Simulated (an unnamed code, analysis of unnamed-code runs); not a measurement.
# Al adatom (hollow) on monolayer CaH2O2, part 3 of 3

Question: how strongly does the Al adatom (hollow) bind to monolayer CaH2O2, in which spin state, and does it put states into the gap? Model: a cell of 80 host atoms with 1 Al put in, with vacuum above and below.

unnamed code; plane-wave PAW DFT, PBE, LDA and PBEsol; supercells relaxed in a periodic cell with vacuum, the primitive cell and the final single points with the Coulomb interaction cut along the normal.

So far, gap on the k-mesh (eV): step 4 (band edges against the vacuum level) 3.72.

## 6. Energies and states on the vacuum scale

Level of this step: plane-wave PAW DFT, PBE, Coulomb cut-off along the normal; single point of a defect in a monolayer on the structure relaxed with PBE (unnamed code).

Single points with the cut-off give energies without the images along the normal, and levels against the vacuum; the images in the plane remain.

The cell differs from the one that the last finished run ended in (c 23.000 → 40.000 Å).

The input, q0_M1.point.pbe/input.yaml:

```yaml
crystal:
  lattice:
    - [14.51932278, 0.0, 0.0]
    - [-7.25966139, 12.57410237, 0.0]
    - [0.0, 0.0, 40.0]
  atoms:
    - { symbol: Ca, position: [0.16598983, 0.0829399, 0.50159964] }
    - { symbol: H, position: [0.00073798, -0.0004211, 0.5543448] }
[... 44 atom lines left out ...]
    - { symbol: H, position: [0.49176464, 0.23445056, 0.55189287] }
[... 1 atom line left out ...]
    - { symbol: O, position: [0.51828966, 0.28689107, 0.53402605] }
[... 2 atom lines left out ...]
    - { symbol: H, position: [0.49228374, 0.50910622, 0.55160396] }
[... 19 atom lines left out ...]
    - { symbol: H, position: [0.76653496, 0.50909018, 0.55178673] }
[... 1 atom line left out ...]
    - { symbol: O, position: [0.71403198, 0.48251547, 0.53393656] }
[... 6 atom lines left out ...]
    - { symbol: Al, position: [0.58345591, 0.41762941, 0.56168083] }
  periodic: [true, true, false]
basis:
  ecutwfc: 420
  xc_grid: 2
hamiltonian:
  xc: pbe
kpoints:
  mp_grid: { grid: [1, 1, 1] }
magnetization:
  spin_polarized: true
  initial_magnetization: 1
  spin_locking: { lock_magnetization: hard }
scf:
  occupations: { method: fermi_dirac, width: 0.01 }
  max_iter: 100
output:
  forces: true
  eigenvalues: true
  eigenstates: { localisation: true }
  populations: true
  band_densities: [{ bands: [v1, v1] }, { bands: [c1, c1] }]
  write_density: true
  write_potential: true
  volumetric_format: npy
checkpoint:
  write: "../q0_M1.point.pbe.run"
  compress: false
  write_wavefunctions: false
  write_every: 100000
```

On the command line:

```sh
$ dft run input.yaml --threads 4 --pin off --max-ram 9420MiB --backend cpu --events-out ev --progress --plain --runs-dir out
```

Numbers of over 12 decimals in the logs are rounded to 6 here.

The program printed:

```text
[...]
Crystal: 81 atoms, lattice volume = 7302.698 Å³
Basis set: ecut = 420 eV, 142819 PW (Γ), exchange–correlation on 200×200×540 points (8 copies of the dense FFT grid, shifted against one another)
Bands: 275, of which v1, the nominal top of the filled ones, is band 194 counted from 1 (193 counted from 0)
Symmetry: 1 space group operations
[...]
k-points: 1
[...]
Starting moments: Σ|m| = 1 μB on 81 of 81 sites
[...]
SCF iter   1: F=—  HF=-48416.023067 eV  |F-HF|=—  |Δ(HF+E_count)|=         —  Δρ=2.65e-2 (↑2.61e-2 ↓2.65e-2)  dr2=2.46e2  dr2_m=6.17e-3  M=1.000 μB ∫|m|=1.005 μB  β_m=0.30  ethr=3.10e-3  ⟨swp⟩=15.5  Hψ=4628  notcnv=0  defer=84
[...]
SCF iter  16: F=-48341.446229 eV  HF=-48341.446229 eV  |F-HF|=2.45e-9  |Δ(HF+E_count)|=   5.81e-9  Δρ=5.74e-8 (↑5.74e-8 ↓5.51e-8)  dr2=7.15e-10  dr2_m=9.64e-11  M=1.000 μB ∫|m|=1.036 μB  ethr=1.07e-12  ⟨swp⟩=10.5  Hψ=3165  notcnv=0
SCF 1 converged in 16 iterations: F = -48341.446229 eV  dr2 = 7.15e-10
[...]
SCF converged after 16 iterations
[...]
Magnetization: 1.0000 μB (194.0000 up, 193.0000 down)
Absolute magnetization: 1.0364 μB (∫|ρ↑−ρ↓|, with the PAW one-centre terms)
[...]
Per-site moments (μB) at R_I (Å): [(0.000512283, 0.976004), (0.000132171, 0.399237), (0.000242327, 0.399474), [... 78 left out ...]
Free energy (F): -48341.446229 eV
[...]
Internal energy: -48341.446229 eV  (E = F + TS)
E sigma→0 (E₀):  -48341.446229 eV
Fermi energy:    -1.872793 (↑ -1.699723, ↓ -2.592509) eV
[...]
--- Forces (eV/Å), atoms counted from 1 ---
  atom   1  Ca    -0.00036349     0.00427625    -0.00131386
  atom   2  H     -0.00001091    -0.00019496    -0.00061495
  [... 24 atoms left out ...]
  atom  27  H      0.00058702     0.00089254    -0.00054766
  [... 19 atoms left out ...]
  atom  47  H      0.00024884     0.00467032     0.00020311
  [... 1 atom left out ...]
  atom  49  O     -0.00069563    -0.00915085    -0.00196991
  [... 2 atoms left out ...]
  atom  52  H     -0.00408377     0.00149759     0.00475609
  [... 1 atom left out ...]
  atom  54  O     -0.00292106     0.00106471    -0.00247061
  [... 12 atoms left out ...]
  atom  67  H     -0.00085247     0.00066882    -0.00257742
  [... 4 atoms left out ...]
  atom  72  H     -0.00496851    -0.00243014    -0.00061348
  [... 1 atom left out ...]
  atom  74  O      0.00701448     0.00594863    -0.00138421
  [... 2 atoms left out ...]
  atom  77  H     -0.00058060    -0.00092887    -0.00070111
  [... 3 atoms left out ...]
  atom  81  Al     0.00196430    -0.00158484    -0.00246298
  max |Σ_I F_I| component: 3.44e-5 eV/Å
--- Band table (eV) ---
[...]
° read free of the cell's end (the report's vacuum.weakly_bound_levels)
  °? not known for the slab's own: over its row's bound_up_to_ev there, or no deeper under its free states than its continued_xc_part_ev in size
--- Löwdin populations: 81 sites ---
  site symbol       q [e]    m [muB]
     0     Ca      8.3018     0.0116
     1      H      0.6214     0.0043
  [... 24 atoms left out ...]
    26      H      0.6192     0.0017
  [... 19 atoms left out ...]
    46      H      0.6326     0.0004
  [... 1 atom left out ...]
    48      O      6.9062     0.0029
  [... 2 atoms left out ...]
    51      H      0.6330     0.0004
  [... 1 atom left out ...]
    53      O      6.9066     0.0029
  [... 12 atoms left out ...]
    66      H      0.6191     0.0017
  [... 4 atoms left out ...]
    71      H      0.6327     0.0004
  [... 1 atom left out ...]
    73      O      6.9062     0.0029
  [... 2 atoms left out ...]
    76      H      0.6192     0.0017
  [... 3 atoms left out ...]
    80     Al      2.6520     0.0309
  spilling = 0.015155 (of n_electrons = 387.000000)
--- Band densities, each state counted as filled ---
  window                                       electrons  max residual (eV)  cut levels
  bands: [v1, v1]                    1.000000 + 1.000000             2.9e-4           0
  bands: [c1, c1]                    1.000000 + 1.000000             2.9e-4           0
```

The job ended after 5.4 min (4 threads of Arm Neoverse V1, shared host; peak memory 7.5 GiB).

With the cut-off the largest force on the relaxed structure is 0.009 eV/Å, so the structure stays at rest.

From eigenstates.tsv, first k-point; energies on the run's zero. The participation number counts the atoms that a state is spread over, of 81; bands count from 0.

```tsv
spin	band	energy (eV)	occupation	participation	largest share on	share
down	187	-6.090	1.00	20.3	O65	0.12
down	188	-6.089	1.00	20.3	O39	0.11
down	189	-6.048	1.00	23.5	O5	0.08
down	190	-5.899	1.00	24.5	O80	0.07
down	191	-5.898	1.00	24.5	O65	0.08
down	192	-3.358	1.00	2.8	Al81	0.59
down	193	-1.827	0.00	39.9	H48	0.04
down	194	-1.380	0.00	30.6	H37	0.08
down	195	-1.108	0.00	15.1	H47	0.16
down	196	-1.105	0.00	15.2	H52	0.17
down	197	-0.860	0.00	13.7	H48	0.15
up	188	-6.093	1.00	20.3	O39	0.11
up	189	-6.051	1.00	23.5	O5	0.08
up	190	-5.902	1.00	24.5	O80	0.07
up	191	-5.901	1.00	24.5	O65	0.08
up	192	-3.397	1.00	2.7	Al81	0.59
up	193	-1.918	1.00	34.8	H48	0.05
up	194	-1.481	0.00	27.3	H37	0.09
up	195	-1.133	0.00	17.1	H47	0.15
up	196	-1.131	0.00	17.1	H52	0.16
up	197	-0.988	0.00	11.6	H48	0.17
up	198	-0.888	0.00	14.8	H23	0.14
```

Under PBE at the zone centre alone, the highest filled state is spin up, spread over 35 of 81 atoms, and the lowest empty one, 0.09 eV above it, is spin down, spread over 40 of 81 atoms.

Löwdin populations of the atoms near the centre, and their excess over far atoms of the same element, which can also hold differences between inequivalent host sites (the log counts sites from 0):

```tsv
atom	distance from the centre (Å)	electrons	excess
Al81	1.20	2.652	-
H47	2.79	0.633	0.005
H72	2.80	0.633	0.005
H52	2.81	0.633	0.006
O49	2.82	6.906	-0.157
O74	2.83	6.906	-0.157
O54	2.84	6.907	-0.157
H27	4.31	0.619	-0.008
```

The atoms' spheres hold 0.04 of the 1 μB, none over 0.01 μB.

Spin density in the ca plane at fractional y = 0.417, through the centre, with atoms of H and O and Al within 0.45 Å of it.

Ten even steps from '0' (-1.58 × 1e-3 e/Å³) to '9' (9.64 × 1e-3 e/Å³), each cell a mean:
```
12222221111111111111111111111111111111111111
12222221111111111111111111111111111111111111
22223221111111111111111111111111111111111111
22233323820111111111111111111111111111111111
22233322410111111111111111111111111111111111
22222221111111111111111111111111111111111111
22222222111111111111111111111111111111111111
22222222111111111111122111111111111111111111
22233321111111111112444221111111111111111111
22334423920111111112476421111111111111111111
22333322510111111112475321111111111111111111
22233221111111111112333221111111111111111111
22222222111111111111111111111111111111111111
22222222111111111111111111111111111111111111
22223221111111111111111111111111111111111111
22233322820111111111111111111111111111111111
22233322510111111111111111111111111111111111
22222221111111111111111111111111111111111111
12222221111111111111111111111111111111111111
12222221111111111111111111111111111111111111
12222221111111111111111111111111111111111111
12223321640111111111111111111111111111111111
12223321320111111111111111111111111111111111
12222221111111111111111111111111111111111111
```
Columns run along c (16.0 Å, from fractional 0.39 to 0.79 of the cell), rows up along a (14.5 Å). Atoms in or near the plane, at fractional coordinates: H at (0.45, 0.08), O at (0.47, 0.08), H at (0.45, 0.33), O at (0.47, 0.33), H at (0.45, 0.58), O at (0.47, 0.58), H at (0.45, 0.84), O at (0.47, 0.84), Al at (0.56, 0.58).

Valence density in the ca plane at fractional y = 0.417, through the centre, with atoms of H and O and Al within 0.45 Å of it. It is the smooth field of the valence electrons, not physical close to the nuclei.

Ten steps, logarithmic in the rise over the least value, from '0' (0.0 e/Å³) to '9' (5.8 e/Å³), each cell a mean:
```
00000000111233332110000000000000000000000000
00000001122233332110000000000000000000000000
00000134565321111000000000000000000000000000
00001467998521000000000000000000000000000000
00001356897420000000000000000000000000000000
00000012343221111100000000000000000000000000
00000000112332333311000000000000000000000000
00000001122222355432111000000000000000000000
00000134565311234332222100000000000000000000
00001367998521122211232110000000000000000000
00001356897421123222232110000000000000000000
00000113443212344432221100000000000000000000
00000000112233345421110000000000000000000000
00000001122322222210000000000000000000000000
00000124565311000000000000000000000000000000
00001367998420000000000000000000000000000000
00001357897421000000000000000000000000000000
00000123443222221100000000000000000000000000
00000000111233332110000000000000000000000000
00000001122233322100000000000000000000000000
00000123565321111000000000000000000000000000
00001367999531000000000000000000000000000000
00000256898521000000000000000000000000000000
00000012344221111100000000000000000000000000
```
Columns run along c (16.0 Å, from fractional 0.39 to 0.79 of the cell), rows up along a (14.5 Å). Atoms in or near the plane, at fractional coordinates: H at (0.45, 0.08), O at (0.47, 0.08), H at (0.45, 0.33), O at (0.47, 0.33), H at (0.45, 0.58), O at (0.47, 0.58), H at (0.45, 0.84), O at (0.47, 0.84), Al at (0.56, 0.58).

Electrostatic potential energy in the ca plane at fractional y = 0.417, through the centre, with atoms of H and O and Al within 0.45 Å of it. With pseudopotentials it is smooth inside the atoms' cores, unlike the true potential.

Values in eV, 13 rows by 16 columns, each cell a mean:
```
  0   0   0  -2  -8  -3   0  -1   0   0   0   0   0   0   0   0
  0  -2  -9 -12  -3  -1   0   0   0   0   0   0   0   0   0   0
  0  -2 -11 -15  -3  -1   0   0   0   0   0   0   0   0   0   0
  0   0   0  -3  -8  -3  -1   0   1   1   1   0   0   0   0   0
  0  -1  -3  -7  -4  -3 -10  -9   1   1   1   1   0   0   0   0
  0  -3 -16 -19  -2  -4 -16 -14   0   1   1   1   0   0   0   0
  0  -1  -1  -3  -6  -3  -5  -4   1   1   1   0   0   0   0   0
  0  -1  -1  -3  -6  -2   0   0   1   1   0   0   0   0   0   0
  0  -3 -17 -21  -2   0   0   0   0   0   0   0   0   0   0   0
  0  -1  -2  -5  -4  -1   0   0   0   0   0   0   0   0   0   0
  0   0   0  -2  -7  -3   0   0   0   0   0   0   0   0   0   0
  0  -2 -12 -17  -3  -1   0   0   0   0   0   0   0   0   0   0
  0  -1  -5 -10  -3  -1   0   0   0   0   0   0   0   0   0   0
```
Columns run along c (16.0 Å, from fractional 0.39 to 0.79 of the cell; values clipped at the 3rd and 97th percentile), rows up along a (14.5 Å). Atoms in or near the plane, at fractional coordinates: H at (0.45, 0.08), O at (0.47, 0.08), H at (0.45, 0.33), O at (0.47, 0.33), H at (0.45, 0.58), O at (0.47, 0.58), H at (0.45, 0.84), O at (0.47, 0.84), Al at (0.56, 0.58).

Formation energy from total energies, with Al (fcc) as references:

```tsv
total moment (μB)	formation energy (eV)
1	1.82
```

## 7. The same structures under LDA

LDA on the structures relaxed with PBE shows how much of the energy belongs to the functional at a fixed structure; lattice and atoms are not at rest under it.

q0_M1.point.lda/input.yaml, as its differences from q0_M1.point.pbe/input.yaml of step 6:

```diff
@@ -25,3 +25,3 @@
 hamiltonian:
-  xc: pbe
+  xc: lda
 kpoints:
@@ -38,10 +38,4 @@
   eigenvalues: true
-  eigenstates: { localisation: true }
-  populations: true
-  band_densities: [{ bands: [v1, v1] }, { bands: [c1, c1] }]
-  write_density: true
-  write_potential: true
-  volumetric_format: npy
 checkpoint:
-  write: "../q0_M1.point.pbe.run"
+  write: "../q0_M1.point.lda.run"
   compress: false
```

The program printed:

```text
[...]
Crystal: 81 atoms, lattice volume = 7302.698 Å³
Basis set: ecut = 420 eV, 142819 PW (Γ), exchange–correlation on 200×200×540 points (8 copies of the dense FFT grid, shifted against one another)
Bands: 275, of which v1, the nominal top of the filled ones, is band 194 counted from 1 (193 counted from 0)
Symmetry: 1 space group operations
[...]
k-points: 1
[...]
Starting moments: Σ|m| = 1 μB on 81 of 81 sites
[...]
SCF iter   1: F=—  HF=-47284.349119 eV  |F-HF|=—  |Δ(HF+E_count)|=         —  Δρ=2.54e-2 (↑2.50e-2 ↓2.54e-2)  dr2=2.33e2  dr2_m=6.24e-3  M=1.000 μB ∫|m|=1.004 μB  β_m=0.30  ethr=3.10e-3  ⟨swp⟩=16.0  Hψ=4524  notcnv=0  defer=74
[...]
atom   2  H     -0.00109946     0.00032108     0.06191821
  [... 24 atoms left out ...]
  atom  27  H      0.02090233     0.01241786     0.07888951
  [... 19 atoms left out ...]
  atom  47  H     -0.00055256    -0.10439183     0.07665956
  [... 1 atom left out ...]
  atom  49  O      0.00046779     0.45306282    -0.22879285
  [... 2 atoms left out ...]
  atom  52  H     -0.09874651     0.05692415     0.08202136
  [... 1 atom left out ...]
  atom  54  O      0.39475524    -0.22894258    -0.22955361
  [... 12 atoms left out ...]
  atom  67  H     -0.02039709     0.01202337     0.07640036
  [... 4 atoms left out ...]
  atom  72  H      0.08937402     0.05305524     0.07588793
  [... 1 atom left out ...]
  atom  74  O     -0.39227149    -0.22612432    -0.22773485
  [... 2 atoms left out ...]
  atom  77  H     -0.00025032    -0.02468029     0.07900334
  [... 3 atoms left out ...]
  atom  81  Al     0.00438140    -0.00404779    -0.74131152
  max |Σ_I F_I| component: 5.44e-5 eV/Å
--- Band table (eV) ---
[...]
° read free of the cell's end (the report's vacuum.weakly_bound_levels)
[...]
[key lines of the parts left out:]
SCF converged after 15 iterations
Magnetization: 1.0000 μB (194.0000 up, 193.0000 down)
Free energy (F): -47209.731011 eV
Fermi energy:    -2.116425 (↑ -1.920775, ↓ -2.794085) eV
```

Run time: 3.5 min. Hardware: 4 threads; peak memory 6.9 GiB.

Formation energy from total energies, with Al (fcc) as references:

```tsv
total moment (μB)	formation energy (eV)
1	1.29
```

Against PBE the formation energy goes from 1.82 to 1.29 eV.

## 8. The same structures under PBEsol

PBEsol on the structures relaxed with PBE shows how much of the energy belongs to the functional at a fixed structure; lattice and atoms are not at rest under it.

q0_M1.point.pbesol/input.yaml, as its differences from q0_M1.point.lda/input.yaml of step 7:

```diff
@@ -25,3 +25,3 @@
 hamiltonian:
-  xc: lda
+  xc: pbesol
 kpoints:
@@ -39,3 +39,3 @@
 checkpoint:
-  write: "../q0_M1.point.lda.run"
+  write: "../q0_M1.point.pbesol.run"
   compress: false
```

The program printed:

```text
[...]
Crystal: 81 atoms, lattice volume = 7302.698 Å³
Basis set: ecut = 420 eV, 142819 PW (Γ), exchange–correlation on 200×200×540 points (8 copies of the dense FFT grid, shifted against one another)
Bands: 275, of which v1, the nominal top of the filled ones, is band 194 counted from 1 (193 counted from 0)
Symmetry: 1 space group operations
[...]
k-points: 1
[...]
Starting moments: Σ|m| = 1 μB on 81 of 81 sites
[...]
SCF iter   1: F=—  HF=-47809.857088 eV  |F-HF|=—  |Δ(HF+E_count)|=         —  Δρ=2.51e-2 (↑2.48e-2 ↓2.51e-2)  dr2=2.29e2  dr2_m=6.30e-3  M=1.000 μB ∫|m|=1.005 μB  β_m=0.30  ethr=3.10e-3  ⟨swp⟩=16.0  Hψ=4527  notcnv=0  defer=71
[...]
atom   2  H     -0.00074826     0.00014156     0.06219998
  [... 24 atoms left out ...]
  atom  27  H      0.01639622     0.00992504     0.07033841
  [... 19 atoms left out ...]
  atom  47  H     -0.00036895    -0.06361868     0.07363173
  [... 1 atom left out ...]
  atom  49  O      0.00007668     0.23258373    -0.14717538
  [... 2 atoms left out ...]
  atom  52  H     -0.06335411     0.03631095     0.07894418
  [... 1 atom left out ...]
  atom  54  O      0.20541882    -0.11963108    -0.14821853
  [... 12 atoms left out ...]
  atom  67  H     -0.01611111     0.00954257     0.06806418
  [... 4 atoms left out ...]
  atom  72  H      0.05403892     0.03243336     0.07287203
  [... 1 atom left out ...]
  atom  74  O     -0.20178288    -0.11565581    -0.14640877
  [... 2 atoms left out ...]
  atom  77  H     -0.00037041    -0.01942613     0.07032680
  [... 3 atoms left out ...]
  atom  81  Al     0.00286852    -0.00249911    -0.34018975
  max |Σ_I F_I| component: 1.55e-4 eV/Å
--- Band table (eV) ---
[...]
° read free of the cell's end (the report's vacuum.weakly_bound_levels)
[...]
[key lines of the parts left out:]
SCF converged after 15 iterations
Magnetization: 1.0000 μB (194.0000 up, 193.0000 down)
Free energy (F): -47739.747604 eV
Fermi energy:    -1.858957 (↑ -1.670237, ↓ -2.585505) eV
```

Wall time 3.8 min (4 threads); peak memory 7.5 GiB.

Formation energy from total energies, with Al (fcc) as references:

```tsv
total moment (μB)	formation energy (eV)
1	1.73
```

Against PBE the formation energy goes from 1.82 to 1.73 eV.

## 9. What came out

| Property | Result |
| --- | --- |
| valence top of the perfect sheet below vacuum | 4.92 eV |
| gap of the perfect sheet (PBE) | 3.72 eV |
| largest displacement, common shift taken out | 1.20 Å |
| height of the adatom over the sheet's highest atom | 0.29 Å |
| shortest bond of the adatom | O 1.98 Å |
| formation energy, elements as references (PBE) | 1.82 eV |
| formation energy, elements as references (LDA) | 1.29 eV |
| formation energy, elements as references (PBEsol) | 1.73 eV |
| moment of the lowest state among those obtained | 1 μB |

Under PBE the neutral adatom costs 1.82 eV against the perfect sheet and the elements' reference phases, with the moment held at 1 μB, the only one obtained. A positive value against the bulk element means that adatoms would rather gather into the element's own phase than spread over the sheet. Across PBE, LDA and PBEsol the formation energy spans 0.53 eV on one structure. What this leaves open: the images lie 14.5 Å apart in the plane; semilocal functionals make the gap too small and spread bound carriers; Kohn–Sham levels are not transition levels, and excitons, strong in sheets, are left out; a free-standing sheet, no substrate.

[Logs are printed without paths, hosts, clocks, repeated set-up lines and the standing remarks that a program may print on its own settings, such as how far it seeks lower states.]

[Hosts, paths, dates, database ids (printed as entryN), source tags and the programs' standing remarks are cut or masked in the printed files.]

[Maps of the electrostatic potential energy from the unnamed code leave out the sawtooth potential of an applied field or a dipole correction, so their vacuum need not be flat.]
